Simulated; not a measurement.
# LuCuTe2: complex band structure

How good a tunnel barrier is LuCuTe2, and along which direction does it leak most?

Main program and level: unnamed code; PBE DFT, plane waves, PAW files, in the first sound run; inputs show where later runs differ.

**1. The starting structure**

It takes space group P-3m1 (No. 164, trigonal). The conventional cell has a = 4.218 Å, b = 4.218 Å, c = 6.636 Å, α = 90.00°, β = 90.00°, γ = 120.00°. Nearest to Lu lie 6 Te at 3.03 Å. Cu has 6 Te at 2.87 Å nearest. Te has 3 Cu at 2.87 Å and 3 Lu at 3.03 Å nearest. Farther neighbours and most contacts between anions are not listed.

**2. The bulk crystal and its band edges**

The energy window and the wavevectors of the next steps follow from the band edges, so these are searched first, off the mesh as well.

Input file input.yaml:

```yaml
crystal:
  lattice:
    - [4.2182336522, 0.0, 0.0]
    - [-2.1091168261, 3.6530975019, 0.0]
    - [0.0, 0.0, 6.636499]
  atoms:
    - { symbol: Lu, position: [0.0, 0.0, 0.0] }
    - { symbol: Cu, position: [0.0, 0.0, 0.5] }
    - { symbol: Te, position: [0.3333333333, 0.6666666667, 0.272253] }
    - { symbol: Te, position: [0.6666666667, 0.3333333333, 0.727747] }
kpoints:
  mp_grid: { grid: [6, 6, 4] }
  band_path: { path: [VBM, CBM], npoints: 30 }
scf:
  occupations: { method: fixed }
hamiltonian:
  xc: pbe
output:
  eigenvalues: true
```

Started as:

```sh
> dft run input.yaml --threads 2 --pin off --max-ram 4096MiB --backend cpu --events-out ev --progress --plain --runs-dir out
```

Numbers of over 12 decimals in the logs are rounded to 6 here.

The program printed:

```text
Engine: dft, aarch64-unknown-linux-gnu
Pseudopotentials: kind: paw
Pseudopotential: Lu, paw, valence charge 25, recommended cutoff 420 eV (normal), Lu.paw
Pseudopotential: Cu, paw, valence charge 19, recommended cutoff 420 eV (normal), Cu.paw
Pseudopotential: Te, paw, valence charge 16, recommended cutoff 420 eV (normal), Te.paw
Functional definition: PBE
  parameter kappa = 0.804
  parameter beta = 0.066725
  exchange = pbe_x(kappa = kappa, mu = beta*pi^2/3)
  correlation = pbe_c(beta = beta)
Crystal: 4 atoms, lattice volume = 102.266 Å³
Basis set: ecut = 420 eV, 1949 PW (Γ)
Bands: 46, of which v1, the nominal top of the filled ones, is band 38 counted from 1 (37 counted from 0)
Symmetry: 12 space group operations
Space group: P-3m1 (ITA 164), of the structure as read, at distance tolerance 4.7e-5 Å
k-points: 24 of 144
Non-local potential: Lu, projectors of the file, l = 0: 3, l = 1: 2, l = 2: 2, l = 3: 3
Non-local potential: Cu, projectors of the file, l = 0: 3, l = 1: 2, l = 2: 3, l = 3: 1
Non-local potential: Te, projectors of the file, l = 0: 2, l = 1: 2, l = 2: 2, l = 3: 2
PAW form: soft (Blöchl's): semilocal exchange-correlation on the pseudo side does not see the compensation charge
PAW one-centre angular grid: Lu, 590 points (default); XC on 64 Gauss nodes
PAW one-centre angular grid: Cu, 590 points (default); XC on 64 Gauss nodes
PAW one-centre angular grid: Te, 590 points (default); XC on 64 Gauss nodes
Initial density: superposition of atomic densities (neutral atoms: chi_scale 0, normalization atom), corrected by the library's trained network
Initial wavefunctions: pseudopotential atomic-orbital guess
Functional: x = pbe(κ = 0.804, μ = 0.219515), c = pbe(β = 0.066725)
SCF iter   1: F=—  HF=-35320.478162 eV  |F-HF|=—  |Δ(HF+E_count)|=         —  Δρ=3.13e-3  dr2=1.61e-2  ethr=1.77e-3  ⟨swp⟩=5.1  Hψ=4054  notcnv=0  defer=110
preconditioner: auto → Resta (q_TF=auto, 2.597 Å⁻¹)  ε∞=9.4  [insulator: Δε(μ)=0.379 eV  Ē_g=8.023 eV  n_scr=34 (ndim 8)  ℏωp=23.2 eV  f_vac=0.022  ε∞_Penn≈9.4]
SCF iter   2: F=—  HF=-35320.473496 eV  |F-HF|=—  |Δ(HF+E_count)|=   4.67e-3  Δρ=2.67e-3  dr2=4.27e-3  ethr=2.12e-5  ⟨swp⟩=3.2  Hψ=2691  notcnv=0  defer=139
SCF iter   3: F=—  HF=-35320.472276 eV  |F-HF|=—  |Δ(HF+E_count)|=   1.22e-3  Δρ=9.49e-4  dr2=1.59e-3  ethr=5.62e-6  ⟨swp⟩=2.6  Hψ=2019  notcnv=0  defer=138
SCF iter   4: F=—  HF=-35320.472264 eV  |F-HF|=—  |Δ(HF+E_count)|=   1.19e-5  Δρ=4.26e-4  dr2=1.40e-4  ethr=2.09e-6  ⟨swp⟩=2.4  Hψ=1833  notcnv=0  defer=138
SCF iter   5: F=—  HF=-35320.472236 eV  |F-HF|=—  |Δ(HF+E_count)|=   2.76e-5  Δρ=2.16e-4  dr2=4.93e-5  ethr=1.84e-7  ⟨swp⟩=2.0  Hψ=1904  notcnv=0  defer=88
SCF iter   6: F=—  HF=-35320.472260 eV  |F-HF|=—  |Δ(HF+E_count)|=   2.36e-5  Δρ=9.10e-5  dr2=9.59e-6  ethr=6.49e-8  ⟨swp⟩=2.0  Hψ=1573  notcnv=0  defer=60
SCF iter   7: F=—  HF=-35320.472259 eV  |F-HF|=—  |Δ(HF+E_count)|=   6.82e-7  Δρ=4.60e-5  dr2=2.04e-6  ethr=1.26e-8  ⟨swp⟩=2.1  Hψ=1918  notcnv=0  defer=62
SCF iter   8: F=—  HF=-35320.472260 eV  |F-HF|=—  |Δ(HF+E_count)|=   5.40e-7  Δρ=1.04e-5  dr2=1.54e-7  ethr=2.69e-9  ⟨swp⟩=2.2  Hψ=1886  notcnv=0  defer=63
SCF iter   9: F=—  HF=-35320.472260 eV  |F-HF|=—  |Δ(HF+E_count)|=   7.27e-8  Δρ=5.99e-6  dr2=2.51e-8  ethr=1.32e-10  ⟨swp⟩=12.5  Hψ=5929  notcnv=0
SCF iter  10: F=-35320.472260 eV  HF=-35320.472260 eV  |F-HF|=2.60e-9  |Δ(HF+E_count)|=   1.20e-8  Δρ=1.42e-6  dr2=1.87e-9  ethr=3.31e-11  ⟨swp⟩=4.0  Hψ=2983  notcnv=0
SCF 1 converged in 10 iterations: F = -35320.472260 eV  dr2 = 1.87e-9
  greatest PAW one-centre occupation: 1.000 electrons in one spin orbital (limit 2), on the Cu atom at site 1 (counted from 0), in its partial waves of l = 0
NSCF: frozen V_eff on 34 k-points
NSCF: frozen V_eff on 34 k-points
[...]
SCF converged after 10 iterations
Free energy (F): -35320.472260 eV
Harris-Foulkes:  -35320.472260 eV  (|F-HF|=2.60e-9)
Internal energy: -35320.472260 eV  (E = F + TS)
E sigma→0 (E₀):  -35320.472260 eV
Fermi energy:    11.987583 eV
--- Per-component energies (eV) ---
  E_band       = -923.605364
  E_kinetic    = 1080.067018
  E_local      = -14452.380355  (includes V_loc(G=0)·N_el)
  E_nonlocal   = 358.850179
  E_hartree    = 6775.842191
  E_xc         = -555.280193
  E_vxc        = -580.868190  (∫ρ·V_xc dr)
  E_paw        = -18373.813879  (= ΣΔE_a)
  E_vpaw       = -880.960297  (= ΣTr[D̂ρ^β])
  E_aug_tail   = -0.000057  (compensation charges beyond the density's cutoff)
  E_ewald      = -10153.757164
  E_smearing   = -0.000000  (= −TS)
  E_closure    = 0.000000  (closes the sum)
  Σ components = -35320.472260   (vs F -35320.472260, Δ=0.00e0)
--- Band table (eV; the first three rows and the last of 24) ---
  k-point 0: bands = [... 34 lower, 10.7857, 11.2158, 11.2158, 11.6480, 13.5372, 13.9427, 13.9427, 14.1643, ... 4 higher]
  k-point 1: bands = [... 34 lower, 10.2535, 10.4342, 11.6953, 11.6953, 13.3494, 13.7582, 13.7582, 14.7419, ... 4 higher]
  k-point 2: bands = [... 34 lower, 9.8786, 9.8786, 11.9876, 11.9876, 13.1072, 13.5460, 13.5460, 15.1946, ... 4 higher]
  k-point 23: bands = [... 34 lower, 9.9167, 9.9167, 10.9783, 10.9783, 14.0016, 14.1763, 14.1763, 15.3715, ... 4 higher]
```

Run time: 50 s. Hardware: 2 threads of Arm Neoverse N1, shared host; peak memory 0.43 GiB; 80 s of CPU time.

Numbers from this step:

```
free energy         : -35320.4723 eV
Fermi energy        : 11.99 eV
gap on the k-mesh   : 0.3384 eV
gap on path         : 0.3076 eV, by band count; negative where bands overlap
direct gap on path  : 0.9357 eV
edge places on path : 0, 0.8377 1/A along the path
```

The electronic bands at the labelled points (eV, zero at the Fermi level (highest filled level under fixed occupations); v1 is the highest filled band, c1 the lowest empty one):

```csv
point,v4,v3,v2,v1,c1,c2,c3,c4
VBM,-2.11,-2.11,0.00,0.00,1.12,1.56,1.56,3.21
halfway,-1.94,-1.76,-1.35,-0.69,0.57,2.01,2.78,3.37
CBM,-2.15,-2.14,-0.80,-0.63,0.31,1.64,2.99,3.35
```

The searched edges give 0.308 eV, under the 0.338 eV of the mesh, which misses an edge.

**3. Decaying states in the gap, plane (100), k-mesh 6×4×6**

This step: PBE DFT, plane waves, PAW files; complex bands by layer matching along the plane's normal.

The same crystal is laid in a cell whose first two vectors span the (100) plane (indices of the standard conventional cell, whose axes can be ordered otherwise than in the bulk input). At fixed energy and wavevector in the plane the solver finds all kz, real and complex. A few wavevectors are listed, (0, 0), (0, -0.3698) and (0.4818, -0.3698) in units of the plane's reciprocal vectors; the slowest state needn't be among them.

Input file input.yaml:

```yaml
crystal:
  lattice:
    - [4.2182336522, 0.0, 0.0]
    - [0.0, 6.636499, 0.0]
    - [-2.1091168261, 0.0, 3.6530975019]
  atoms:
    - { symbol: Lu, position: [0.0, 0.0, 0.0] }
    - { symbol: Cu, position: [0.0, 0.5, 0.0] }
    - { symbol: Te, position: [0.6666666667, 0.727747, 0.3333333333] }
    - { symbol: Te, position: [0.3333333333, 0.272253, 0.6666666667] }
kpoints:
  mp_grid: { grid: [6, 4, 6] }
scf:
  occupations: { method: fixed }
hamiltonian:
  xc: pbe
output:
  eigenvalues: true
  transmission:
    leads: [[0, 0]]
    kpoints: [[0.0, 0.0], [0.0, -0.3698], [0.4818, -0.3698]]
    e_range: [-1.0, 1.31]
    de: 0.06
```

The program printed:

```text
[...]
Crystal: 4 atoms, lattice volume = 102.266 Å³
Basis set: ecut = 420 eV, 1949 PW (Γ)
Bands: 46, of which v1, the nominal top of the filled ones, is band 38 counted from 1 (37 counted from 0)
Symmetry: 12 space group operations
[...]
k-points: 24 of 144
[...]
SCF iter   1: F=—  HF=-35320.476776 eV  |F-HF|=—  |Δ(HF+E_count)|=         —  Δρ=3.16e-3  dr2=1.63e-2  ethr=1.77e-3  ⟨swp⟩=5.0  Hψ=4165  notcnv=0  defer=109
[...]
SCF iter  10: F=-35320.472260 eV  HF=-35320.472260 eV  |F-HF|=2.71e-9  |Δ(HF+E_count)|=   2.73e-8  Δρ=1.43e-6  dr2=1.46e-9  ethr=4.48e-11  ⟨swp⟩=4.0  Hψ=3444  notcnv=0
SCF 1 converged in 10 iterations: F = -35320.472260 eV  dr2 = 1.46e-9
[...]
transmission: 6 of 18 steps passed
transmission: 12 of 18 steps passed
transmission: 18 of 18 steps passed
SCF converged after 10 iterations
Free energy (F): -35320.472260 eV
[...]
Internal energy: -35320.472260 eV  (E = F + TS)
E sigma→0 (E₀):  -35320.472260 eV
Fermi energy:    11.987573 eV
[...]
--- Band table (eV; the first three rows and the last of 24) ---
  k-point 0: bands = [... 34 lower, 10.7857, 11.2158, 11.2158, 11.6480, 13.5372, 13.9427, 13.9427, 14.1643, ... 4 higher]
  k-point 1: bands = [... 34 lower, 10.2082, 10.5418, 11.1381, 11.7010, 13.2953, 14.2031, 14.2610, 15.0937, ... 4 higher]
  k-point 2: bands = [... 34 lower, 9.9323, 10.0886, 10.9656, 11.0449, 12.5908, 14.7364, 14.7912, 15.3122, ... 4 higher]
  k-point 23: bands = [... 34 lower, 9.9167, 9.9167, 10.9782, 10.9782, 14.0016, 14.1763, 14.1763, 15.3715, ... 4 higher]
--- Transmission ---
  basis      : 245 plane waves across, 6 finite elements along
  points     : 3, as listed
  energies   : 39 from -1.000000 to 1.280000 eV about the Fermi level, 0.060000 eV apart; the leads are filled to 0.169194 eV, and channels, transmission and decay are at 0.140000 eV
  crystal 0  : Te2Lu1Cu1, at the sites [0, 0], period 3.6531 Å: whole cells are its period
    offset         : up to 0.0000 Å between an atom of the period and one for which it stands
    channels       : 0.000000e0 a spin
    conductance    : none, the energies end too early or step too widely for 300 K: set another output.transmission.e_range or a lower de, or, where they end at an eighth of basis.ecutwfc, a higher one
    slowest decay  : 0.0710 /Å at (0.0000, -0.3698)
```

It took 3 min on 2 threads; peak memory 0.66 GiB.

Numbers from this step:

```yaml
level_to_which_the_leads_are_filled: 0.1692 eV from the Fermi level
decay_constant_at_the_filling_level_zone_centre: 0.1239 Å⁻¹
decay_constant_at_the_filling_level_slowest_listed_point: 0.071 Å⁻¹
```

K parallel (0, 0); values up to 1.5 1/Å, a degenerate pair printed once or twice; energies at which all values exceed this have no row. Table of Im kz of the slowest decaying states by energy, zero at the highest filled level on the SCF mesh:

```csv
energy (eV),decay 1 (Å⁻¹),decay 2 (Å⁻¹),decay 3 (Å⁻¹),decay 4 (Å⁻¹)
-1.000,0.0915,0.153,0.287,0.461
-0.880,0.107,0.380,0.458,0.744
-0.760,0.0197,0.0828,0.115,0.426
-0.640,0.0644,0.113,0.218,0.440
-0.520,0.0934,0.263,0.432,0.491
-0.400,0.0834,0.289,0.423,0.505
-0.340,0.0067,0.0937,0.299,0.419
-0.220,0.0415,0.107,0.315,0.410
-0.100,0.115,0.134,0.326,0.400
0.020,0.120,0.178,0.334,0.389
0.140,0.124,0.209,0.340,0.375
0.260,0.126,0.233,0.343,0.343
0.380,0.127,0.207,0.250,0.344
0.500,0.127,0.263,0.344,0.373
0.620,0.125,0.271,0.342,0.358
0.680,0.123,0.274,0.340,0.352
0.800,0.120,0.278,0.335,0.340
0.920,0.114,0.280,0.328,0.329
1.040,0.107,0.279,0.316,0.320
1.160,0.0975,0.277,0.303,0.309
1.280,0.0846,0.272,0.289,0.296
```

K parallel (0, 0). The Re kz of states that move upwards by energy, zero at the highest filled level on the SCF mesh:

```csv
energy (eV),channel 1 (Å⁻¹),channel 2 (Å⁻¹),channel 3 (Å⁻¹)
-1.000,-0.566,-0.0927,-
-0.940,-0.564,-0.548,-0.0781
-0.820,-0.510,-0.202,-0.0403
-0.760,-0.491,-,-
-0.700,-0.471,-,-
-0.580,-0.430,-,-
-0.520,-0.407,-,-
-0.460,-0.383,-,-
-0.400,-0.356,-,-
-0.280,-0.281,0.102,-
-0.220,-,-,-
-0.160,-,-,-
-0.040,-,-,-
0.020,-,-,-
0.080,-,-,-
0.200,-,-,-
0.260,-,-,-
0.320,-,-,-
0.440,-,-,-
0.500,-0.682,-,-
0.560,-0.610,-,-
0.680,-0.522,-,-
0.740,-0.489,-,-
0.800,-0.460,-,-
0.860,-0.435,-,-
0.980,-0.390,-,-
1.040,-0.370,-,-
1.100,-0.350,-,-
1.220,-0.313,-,-
1.280,-0.295,-,-
```

K parallel (0, -0.3698); values up to 1.5 1/Å, a degenerate pair printed once or twice; energies at which all values exceed this have no row. Table of Im kz of the slowest decaying states by energy, zero at the highest filled level on the SCF mesh:

```csv
energy (eV),decay 1 (Å⁻¹),decay 2 (Å⁻¹),decay 3 (Å⁻¹),decay 4 (Å⁻¹)
-1.000,0.197,0.200,0.300,0.369
-0.820,0.0684,0.230,0.290,0.349
-0.700,0.249,0.283,0.324,0.579
-0.520,0.273,0.286,0.332,0.536
-0.340,0.120,0.297,0.306,0.487
-0.160,0.154,0.323,0.325,0.426
-0.040,0.0310,0.162,0.335,0.342
0.020,0.0498,0.0765,0.162,0.337
0.140,0.0710,0.125,0.154,0.300
0.320,0.0878,0.161,0.191,0.313
0.440,0.0935,0.174,0.280,0.291
0.620,0.0957,0.184,0.255,0.331
0.800,0.0904,0.184,0.229,0.355
0.980,0.0752,0.176,0.204,0.344
1.100,0.0540,0.166,0.183,0.334
1.280,0.139,0.142,0.315,0.385
```

K parallel (0, -0.3698). Table of Re kz of states that move upwards by energy, zero at the highest filled level on the SCF mesh:

```csv
energy (eV),channel 1 (Å⁻¹),channel 2 (Å⁻¹),channel 3 (Å⁻¹)
-1.000,-0.197,0.765,-
-0.880,-0.173,0.803,-
-0.760,-0.151,0.581,0.842
-0.700,-0.856,-0.140,0.687
-0.580,-0.805,-0.751,-0.119
-0.460,-0.438,-0.0967,-
-0.340,-0.326,-0.0735,-
-0.220,-0.245,-0.0471,-
-0.160,-0.206,-0.0308,-
-0.040,-0.0895,-,-
0.020,-,-,-
0.080,-,-,-
0.200,-,-,-
0.320,-0.819,-,-
0.440,-0.704,-,-
0.500,-0.666,-,-
0.620,-0.589,-,-
0.740,-0.513,-,-
0.860,-0.446,-,-
0.980,-0.388,-,-
1.040,-0.361,-,-
1.160,-0.305,-,-
1.280,-0.242,0.0616,-
```

K parallel (0.4818, -0.3698); values up to 1.5 1/Å, a degenerate pair printed once or twice; energies at which all values exceed this have no row. Im kz of the slowest decaying states against energy, zero at the highest filled level on the SCF mesh:

```csv
energy (eV),decay 1 (Å⁻¹),decay 2 (Å⁻¹),decay 3 (Å⁻¹),decay 4 (Å⁻¹)
-1.000,0.300,0.303,0.774,0.781
-0.880,0.294,0.297,0.785,0.795
-0.760,0.288,0.291,0.792,0.805
-0.640,0.0369,0.282,0.284,0.796
-0.520,0.0693,0.0778,0.0793,0.138
-0.400,0.0989,0.105,0.148,0.181
-0.340,0.108,0.113,0.170,0.197
-0.220,0.118,0.120,0.202,0.220
-0.100,0.119,0.120,0.224,0.236
0.020,0.111,0.112,0.235,0.241
0.140,0.0917,0.0948,0.226,0.243
0.260,0.0524,0.0574,0.219,0.236
0.380,0.212,0.230,0.265,0.268
0.500,0.205,0.222,0.267,0.272
0.620,0.197,0.214,0.269,0.274
0.680,0.193,0.210,0.269,0.274
0.800,0.184,0.201,0.269,0.274
0.920,0.173,0.190,0.268,0.272
1.040,0.160,0.178,0.266,0.269
1.160,0.143,0.163,0.263,0.265
1.280,0.122,0.144,0.259,0.261
```

K parallel (0.4818, -0.3698). The Re kz of states that move upwards by energy, zero at the highest filled level on the SCF mesh:

```csv
energy (eV),channel 1 (Å⁻¹),channel 2 (Å⁻¹),channel 3 (Å⁻¹),channel 4 (Å⁻¹)
-1.000,-0.620,-0.0988,0.214,0.782
-0.880,-0.817,-0.571,0.0292,0.259
-0.820,-0.774,-0.546,0.0690,0.281
-0.700,-0.679,0.146,0.330,-
-0.640,-0.452,0.189,0.364,-
-0.520,-,-,-,-
-0.460,-,-,-,-
-0.340,-,-,-,-
-0.280,-,-,-,-
-0.160,-,-,-,-
-0.100,-,-,-,-
0.020,-,-,-,-
0.080,-,-,-,-
0.200,-,-,-,-
0.260,-,-,-,-
0.380,-0.347,0.485,-,-
0.440,-0.322,0.513,-,-
0.560,-0.283,0.556,-,-
0.620,-0.266,0.574,-,-
0.740,-0.234,0.608,-,-
0.800,-0.219,0.624,-,-
0.920,-0.191,0.654,-,-
0.980,-0.177,0.669,-,-
1.100,-0.150,0.698,-,-
1.160,-0.136,0.712,-,-
1.280,-0.109,0.741,-,-
```

At the listed wavevectors the last open channel is at -0.04 eV and the next at +0.32 eV on the grid. At +0.14 eV, the grid energy nearest the filling level (the middle of the gap on the SCF mesh), the slowest state at the listed wavevectors decays with κ = 0.071 Å⁻¹, its amplitude falling by e over 14 Å. Through 1 nm of this crystal that state's transmission falls by exp(−2 × 0.071 Å⁻¹ × 10 Å) = 0.24.

**4. Decay over the two-dimensional zone, plane (100), k-mesh 6×4×6**

The listed points could miss the slowest state, so one energy near mid-gap is solved on a mesh of 18×10.

input.yaml: that of step 3 with these lines changed.

```diff
@@ -18,6 +18,2 @@
   eigenvalues: true
-  transmission:
-    leads: [[0, 0]]
-    kpoints: [[0.0, 0.0], [0.0, -0.3698], [0.4818, -0.3698]]
-    e_range: [-1.0, 1.31]
-    de: 0.06
+  transmission: { leads: [[0, 0]], kmesh: [18, 10], e_range: [0.15, 0.16], de: 0.05 }
```

The program printed:

```text
[...]
Crystal: 4 atoms, lattice volume = 102.266 Å³
Basis set: ecut = 420 eV, 1949 PW (Γ)
Bands: 46, of which v1, the nominal top of the filled ones, is band 38 counted from 1 (37 counted from 0)
Symmetry: 12 space group operations
[...]
k-points: 24 of 144
[...]
SCF iter   1: F=—  HF=-35320.476776 eV  |F-HF|=—  |Δ(HF+E_count)|=         —  Δρ=3.16e-3  dr2=1.63e-2  ethr=1.77e-3  ⟨swp⟩=5.0  Hψ=4165  notcnv=0  defer=109
[...]
SCF iter  10: F=-35320.472260 eV  HF=-35320.472260 eV  |F-HF|=2.71e-9  |Δ(HF+E_count)|=   2.73e-8  Δρ=1.43e-6  dr2=1.46e-9  ethr=4.48e-11  ⟨swp⟩=4.0  Hψ=3444  notcnv=0
SCF 1 converged in 10 iterations: F = -35320.472260 eV  dr2 = 1.46e-9
[...]
transmission: 36 of 360 steps passed
transmission: 72 of 360 steps passed
[...]
transmission: 360 of 360 steps passed
SCF converged after 10 iterations
Free energy (F): -35320.472260 eV
[...]
Internal energy: -35320.472260 eV  (E = F + TS)
E sigma→0 (E₀):  -35320.472260 eV
Fermi energy:    11.987573 eV
[...]
--- Band table (eV; the first three rows and the last of 24) ---
  k-point 0: bands = [... 34 lower, 10.7857, 11.2158, 11.2158, 11.6480, 13.5372, 13.9427, 13.9427, 14.1643, ... 4 higher]
  k-point 1: bands = [... 34 lower, 10.2082, 10.5418, 11.1381, 11.7010, 13.2953, 14.2031, 14.2610, 15.0937, ... 4 higher]
  k-point 2: bands = [... 34 lower, 9.9323, 10.0886, 10.9656, 11.0449, 12.5908, 14.7364, 14.7912, 15.3122, ... 4 higher]
  k-point 23: bands = [... 34 lower, 9.9167, 9.9167, 10.9782, 10.9782, 14.0016, 14.1763, 14.1763, 15.3715, ... 4 higher]
--- Transmission ---
  basis      : 245 plane waves across, 6 finite elements along
  points     : 60, standing for a mesh of 18 x 10
  energies   : 1 from 0.150000 to 0.150000 eV about the Fermi level; the leads are filled to 0.169194 eV, and channels, transmission and decay are at 0.150000 eV
  crystal 0  : Te2Lu1Cu1, at the sites [0, 0], period 3.6531 Å: whole cells are its period
[...]
channels       : 0.000000e0 a spin
    conductance    : none, crystal 0 has no channel at the energies, or these end too early or step too widely for 300 K: set another output.transmission.e_range or a lower de, or, where they end at an eighth of basis.ecutwfc, a higher one
    slowest decay  : 0.0572 /Å at (0.0000, 0.5000)
```

Wall time 3.7 min (2 threads); peak memory 0.81 GiB; 6 min of CPU time.

This step gave:

```yaml
least_decay_constant_on_the_mesh: 0.0572 Å⁻¹
```

Slowest decay constant (1/Å; 0 where a channel is open) over k1 and k2. At 0.1500 eV from the Fermi level.

Ten even steps from '_' (0.057) to '@' (0.170):
```
::::::::--++++==..__..==++++--::::::
--------==****==::::::==****==------
++++++++**%%##**++==++**##%%**++++++
******##%%%%%%%%******%%%%%%%%##****
****##%%@@%%##%%##++##%%##%%@@%%##**
******##%%%%%%%%******%%%%%%%%##****
++++++++**%%##**++==++**##%%**++++++
--------==****==::::::==****==------
::::::::--++++==..__..==++++--::::::
::------==++**++==__==++**++==------
```
Columns: k1 (b1) from -0.5 to 0.444; rows upwards: k2 (b2) from -0.5 to 0.4.

The least value on the mesh is 0.0572 Å⁻¹ at +0.15 eV. At that energy the listed points give about 0.0721 Å⁻¹ by interpolation, so they missed the slowest state.

[end of part 1 of 3]

[Logs are printed without paths, hosts, clocks, repeated set-up lines and the standing remarks that a program may print on its own settings, such as how far it seeks lower states.]

[Hosts, paths, dates, database ids (printed as entryN), source tags and the programs' standing remarks are cut or masked in the printed files.]
